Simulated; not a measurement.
## Tuning the hybrid under G0W0: H2CClF (P2_1)

How do the start's gap and the G0W0 gap of H2CClF (P2_1) follow the exact-exchange fraction?

Method: G0W0 on a series of starts, plane waves, PAW.

This is a report of a sequence of runs, with most program output left out.

### Step 1. The starting structure

It takes space group P2_1 (No. 4, monoclinic). Conventional cell: a = 5.021 Å, b = 4.148 Å, c = 6.768 Å, α = 90.00°, β = 108.21°, γ = 90.00°. Nearest to H lie 1 C at 1.09 Å. Nearest to C lie 2 H at 1.09 Å and 1 F at 1.38 Å and 1 Cl at 1.79 Å. Nearest to Cl lie 1 C at 1.79 Å. Nearest to F lie 1 C at 1.38 Å. Farther neighbours and most contacts between anions are not listed.

Geometry: measured cell, ions relaxed with PBE. The runs that relaxed it are not among those shown.

### Step 2. Start PBE

Now the one-shot GW correction: screening in the RPA, then the self-energy of the levels asked for. This step takes PAW set soft_1 files.

This step: G0W0 on PBE, plane waves, PAW; PAW set soft_1.

File input.yaml:

```yaml
crystal:
  lattice:
    - [5.0206, 0.0, 0.0]
    - [0.0, 4.1477, 0.0]
    - [-2.1143188253, 0.0, 6.4288463713]
  atoms:
    - { symbol: H, position: [0.2852960594, 0.3914791351, 0.1553943381] }
    - { symbol: H, position: [0.7147039406, 0.8914791351, 0.8446056619] }
    - { symbol: H, position: [0.5707653094, 0.1078566959, 0.2708502709] }
    - { symbol: H, position: [0.4292346906, 0.6078566959, 0.7291497291] }
    - { symbol: C, position: [0.3460283809, 0.1408088981, 0.1943138297] }
    - { symbol: C, position: [0.6539716191, 0.6408088981, 0.8056861703] }
    - { symbol: Cl, position: [0.1663619786, 0.0024810456, 0.3682784982] }
    - { symbol: Cl, position: [0.8336380214, 0.5024810456, 0.6317215018] }
    - { symbol: F, position: [0.264389849, 0.9578742253, 0.0148699962] }
    - { symbol: F, position: [0.735610151, 0.4578742253, 0.9851300038] }
kpoints:
  mp_grid: { grid: [4, 4, 2] }
hamiltonian:
  xc: pbe
  pseudopotentials: { kind: paw, paw: { folder: soft_1 } }
scf:
  occupations: { method: fixed }
gw:
  n_empty_bands: 558
  ecut_chi: 150.0
  qp_bands: [v3, c3]
  qp_kpoints: band_edges
  screening: { model: contour_deformation }
```

Launch:

```sh
$ dft run input.yaml --threads 2 --pin off --max-ram 73728MiB --backend cuda --events-out ev --progress --plain --runs-dir out --devices 1 --max-vram 13GiB
```

Elapsed: 58 s, on 1 × NVIDIA H100 80GB HBM3 (shared by 6 runs) with 2 threads of AMD EPYC 7R13 (Zen 3), shared host; peak memory 2.3 GiB; 93 s of CPU time.

Numbers from this step:

| Property | Result |
| --- | --- |
| bands summed | 578 |
| RPA ε∞ on this mesh (eigenvalues) | 1.998, 2.023, 2.345 |
| plane waves in the screening matrix | 551 |
| q-points in the mesh | 32 |
| G0W0 gap on the mesh | 10.02 eV |
| k of the valence top | -0.5, -0.5, 0 |
| k of the conduction bottom | -0.5, 0, 0 |
| starting gap on the mesh | 5.995 eV |
| Z at the valence top | 0.8160 |
| Z at the conduction bottom | 0.8357 |
| least direct G0W0 gap on the computed points | 10.07 eV |

The gap on the mesh goes from 6.00 eV to 10.02 eV, a correction of +4.03 eV. Between the two edge states, bare exchange in place of the xc potential would open the gap by 10.41 eV, and correlation takes back 6.38 eV.

### Step 3. Start PBE with 10 % screened exact exchange

The share of exact exchange in the start is moved, to follow start and result together. These starts are built on PBE, whatever the semilocal base run was.

This step: G0W0 on PBE with a share 0.1 of screened exact exchange (omega 0.2078 1/A), plane waves, PAW; PAW set soft_1.

input.yaml, as its differences from that of step 2:

```diff
@@ -19,3 +19,6 @@
 hamiltonian:
-  xc: pbe
+  xc:
+    exchange: pbe
+    correlation: pbe
+    exx: { coeff: 0.1, omega: 0.2078 }
   pseudopotentials: { kind: paw, paw: { folder: soft_1 } }
```

Elapsed: 2 min, on 1 × NVIDIA H100 80GB HBM3 (shared by 6 runs) with 2 threads; peak memory 2.6 GiB; 2.3 min of CPU time.

Numbers from this step:

```
bands summed                                 : 578
RPA ε∞ on this mesh (eigenvalues)            : 1.933, 1.956, 2.245
plane waves in the screening matrix          : 551
q-points in the mesh                         : 32
G0W0 gap on the mesh                         : 10.31 eV
k of the valence top                         : -0.5, -0.5, 0
k of the conduction bottom                   : 0.25, 0, -0.5
starting gap on the mesh                     : 6.698 eV
Z at the valence top                         : 0.8282
Z at the conduction bottom                   : 0.8550
least direct G0W0 gap on the computed points : 10.35 eV
```

Against the run with 4×4×2 mesh, 558 empty bands, screening to 150 eV, PAW set soft_1 files on PBE, the gap moves by +0.29 eV, while the start moved by +0.70 eV.

### Step 4. Start PBE with 15 % screened exact exchange

This step: G0W0 on PBE with a share 0.15 of screened exact exchange (omega 0.2078 1/A), plane waves, PAW; PAW set soft_1.

input.yaml, as its differences from that of step 3:

```diff
@@ -22,3 +22,3 @@
     correlation: pbe
-    exx: { coeff: 0.1, omega: 0.2078 }
+    exx: { coeff: 0.15, omega: 0.2078 }
   pseudopotentials: { kind: paw, paw: { folder: soft_1 } }
```

Elapsed: 1.7 min, on 1 × NVIDIA H100 80GB HBM3 (shared by 6 runs) with 2 threads; peak memory 2.5 GiB.

Numbers from this step:

| Item | Value |
| --- | --- |
| bands summed | 578 |
| RPA ε∞ on this mesh (eigenvalues) | 1.904, 1.925, 2.201 |
| plane waves in the screening matrix | 551 |
| G0W0 gap on the mesh | 10.43 eV |
| k of the valence top | -0.5, -0.5, 0 |
| k of the conduction bottom | 0.25, 0, -0.5 |
| starting gap on the mesh | 7.050 eV |
| least direct G0W0 gap on the computed points | 10.48 eV |

Against the run with 4×4×2 mesh, 558 empty bands, screening to 150 eV, PAW set soft_1 files on PBE with 10 % screened exact exchange, the gap moves by +0.12 eV, while the start moved by +0.35 eV.

### Step 5. Start PBE with 20 % screened exact exchange

This step: G0W0 on PBE with a share 0.2 of screened exact exchange (omega 0.2078 1/A), plane waves, PAW; PAW set soft_1.

input.yaml, as its differences from that of step 4:

```diff
@@ -22,3 +22,3 @@
     correlation: pbe
-    exx: { coeff: 0.15, omega: 0.2078 }
+    exx: { coeff: 0.2, omega: 0.2078 }
   pseudopotentials: { kind: paw, paw: { folder: soft_1 } }
```

Wall time 1.7 min (1 × NVIDIA H100 80GB HBM3 (shared by 6 runs) with 2 threads); peak memory 2.5 GiB.

This step gave:

- bands summed: 578
- RPA ε∞ on this mesh (eigenvalues): 1.877, 1.897, 2.160
- plane waves in the screening matrix: 551
- G0W0 gap on the mesh: 10.54 eV
- k of the valence top: -0.5, -0.5, 0
- k of the conduction bottom: 0.25, 0, -0.5
- starting gap on the mesh: 7.401 eV
- least direct G0W0 gap on the computed points: 10.61 eV

Against the run with 4×4×2 mesh, 558 empty bands, screening to 150 eV, PAW set soft_1 files on PBE with 15 % screened exact exchange, the gap moves by +0.11 eV, while the start moved by +0.35 eV.

### Step 6. Start PBE with 30 % screened exact exchange

This step: G0W0 on PBE with a share 0.3 of screened exact exchange (omega 0.2078 1/A), plane waves, PAW; PAW set soft_1.

input.yaml, as its differences from that of step 5:

```diff
@@ -22,3 +22,3 @@
     correlation: pbe
-    exx: { coeff: 0.2, omega: 0.2078 }
+    exx: { coeff: 0.3, omega: 0.2078 }
   pseudopotentials: { kind: paw, paw: { folder: soft_1 } }
```

The job ended after 1.9 min (1 × NVIDIA H100 80GB HBM3 (shared by 6 runs) with 2 threads; peak memory 2.5 GiB).

Numbers from this step:

* bands summed: 578
* RPA ε∞ on this mesh (eigenvalues): 1.827, 1.846, 2.086
* plane waves in the screening matrix: 551
* G0W0 gap on the mesh: 10.75 eV
* k of the valence top: -0.5, -0.5, 0
* k of the conduction bottom: 0.25, 0, -0.5
* starting gap on the mesh: 8.104 eV
* least direct G0W0 gap on the computed points: 10.84 eV

Against the run with 4×4×2 mesh, 558 empty bands, screening to 150 eV, PAW set soft_1 files on PBE with 20 % screened exact exchange, the gap moves by +0.21 eV, while the start moved by +0.70 eV.

### Step 7. Start PBE with 35 % screened exact exchange

This step: G0W0 on PBE with a share 0.35 of screened exact exchange (omega 0.2078 1/A), plane waves, PAW; PAW set soft_1.

input.yaml, as its differences from that of step 6:

```diff
@@ -22,3 +22,3 @@
     correlation: pbe
-    exx: { coeff: 0.3, omega: 0.2078 }
+    exx: { coeff: 0.35, omega: 0.2078 }
   pseudopotentials: { kind: paw, paw: { folder: soft_1 } }
```

It took 1.7 min on 1 × NVIDIA H100 80GB HBM3 (shared by 6 runs) with 2 threads; peak memory 2.5 GiB; 1.9 min of CPU time.

This step gave:

| Property | Result |
| --- | --- |
| bands summed | 578 |
| RPA ε∞ on this mesh (eigenvalues) | 1.805, 1.823, 2.053 |
| plane waves in the screening matrix | 551 |
| G0W0 gap on the mesh | 10.86 eV |
| k of the valence top | -0.5, -0.5, 0 |
| k of the conduction bottom | 0.25, 0, -0.5 |
| starting gap on the mesh | 8.455 eV |
| least direct G0W0 gap on the computed points | 10.95 eV |

Against the run with 4×4×2 mesh, 558 empty bands, screening to 150 eV, PAW set soft_1 files on PBE with 30 % screened exact exchange, the gap moves by +0.10 eV, while the start moved by +0.35 eV.

### Step 8. The series

All with 4×4×2 mesh, 558 empty bands, screening to 150 eV, PAW set soft_1 files. The hybrids mix exact exchange into PBE, at short range alone; the row at zero is PBE. Times are wall times on 1 × NVIDIA H100 80GB HBM3 (shared by 6 runs) with 2 threads of AMD EPYC 7R13 (Zen 3), shared host, good to a factor of about two.

```
exact-exchange fraction  starting gap (eV)  G0W0 gap (eV)  shift (eV)  mean RPA ε∞     time
                      0               6.00          10.02       +4.03         2.12     58 s
                    0.1               6.70          10.31       +3.61         2.04    2 min
                   0.15               7.05          10.43       +3.38         2.01  1.7 min
                    0.2               7.40          10.54       +3.14         1.98  1.7 min
                    0.3               8.10          10.75       +2.65         1.92  1.9 min
                   0.35               8.46          10.86       +2.40         1.89  1.7 min
```

How the two edges are built up, in eV (the quasiparticle level is the starting level plus Σx plus Σc less Vxc):

```
                                  run               edge  start      Σx     Σc     Vxc     Z     QP
                                  PBE        valence top  -0.65  -22.02   2.51  -17.24  0.82  -2.91
                                  PBE  conduction bottom   5.35   -8.77  -3.87  -14.40  0.84   7.12
PBE with 35 % screened exact exchange        valence top  -2.18  -21.70   1.89  -18.48  0.85  -3.51
PBE with 35 % screened exact exchange  conduction bottom   6.32   -6.88  -3.13  -11.04  0.88   7.35
```

For a hybrid start, Vxc holds its share of exact exchange. Where G0W0 reorders the edges (PBE with 35 % screened exact exchange), the two states listed lie further apart at the start than the starting gap.

### Step 9. What came out

| Quantity | Value |
| --- | --- |
| PBE | start 6.00 eV, G0W0 10.02 eV |
| PBE with 10 % screened exact exchange | start 6.70 eV, G0W0 10.31 eV |
| PBE with 15 % screened exact exchange | start 7.05 eV, G0W0 10.43 eV |
| PBE with 20 % screened exact exchange | start 7.40 eV, G0W0 10.54 eV |
| PBE with 30 % screened exact exchange | start 8.10 eV, G0W0 10.75 eV |
| PBE with 35 % screened exact exchange | start 8.46 eV, G0W0 10.86 eV |
| known limits | not at the basis limit; coarse k mesh |

What this shows: From 0 to 0.35 the starting gap changes by +2.46 eV and the G0W0 gap by +0.83 eV, while the mean ε∞ goes from 2.12 to 1.89. The correction stays positive over the whole series, so no start here reproduces itself. Bands and cutoff are finite, so the gap is not at the basis limit. The miss can reach some tenths of an eV and take either sign; the mesh is an error of its own. The 4×4×2 mesh is coarse for this cell (its supercell is 14 Å along the shortest edge). The RPA ε∞ on it, from the PBE start, is 2.00, 2.02 and 2.34; such meshes misread the long-range screening, most where the gap is narrow.

[Paths, hosts, dates, memory and timing lines, banners, echoed tables and standing remarks are left out of the program output.]

[Logs are printed without paths, hosts, clocks, repeated set-up lines and the standing remarks that a program may print on its own settings, such as how far it seeks lower states.]

[Runs of the session that timed out or met a known fault of the program may be left out.]

[Cells called generated may have been cut or substituted from an entry of the Crystallography Open Database or the Materials Project.]

[Hosts, paths, dates, database ids (printed as entryN), source tags and the programs' standing remarks are cut or masked in the printed files.]
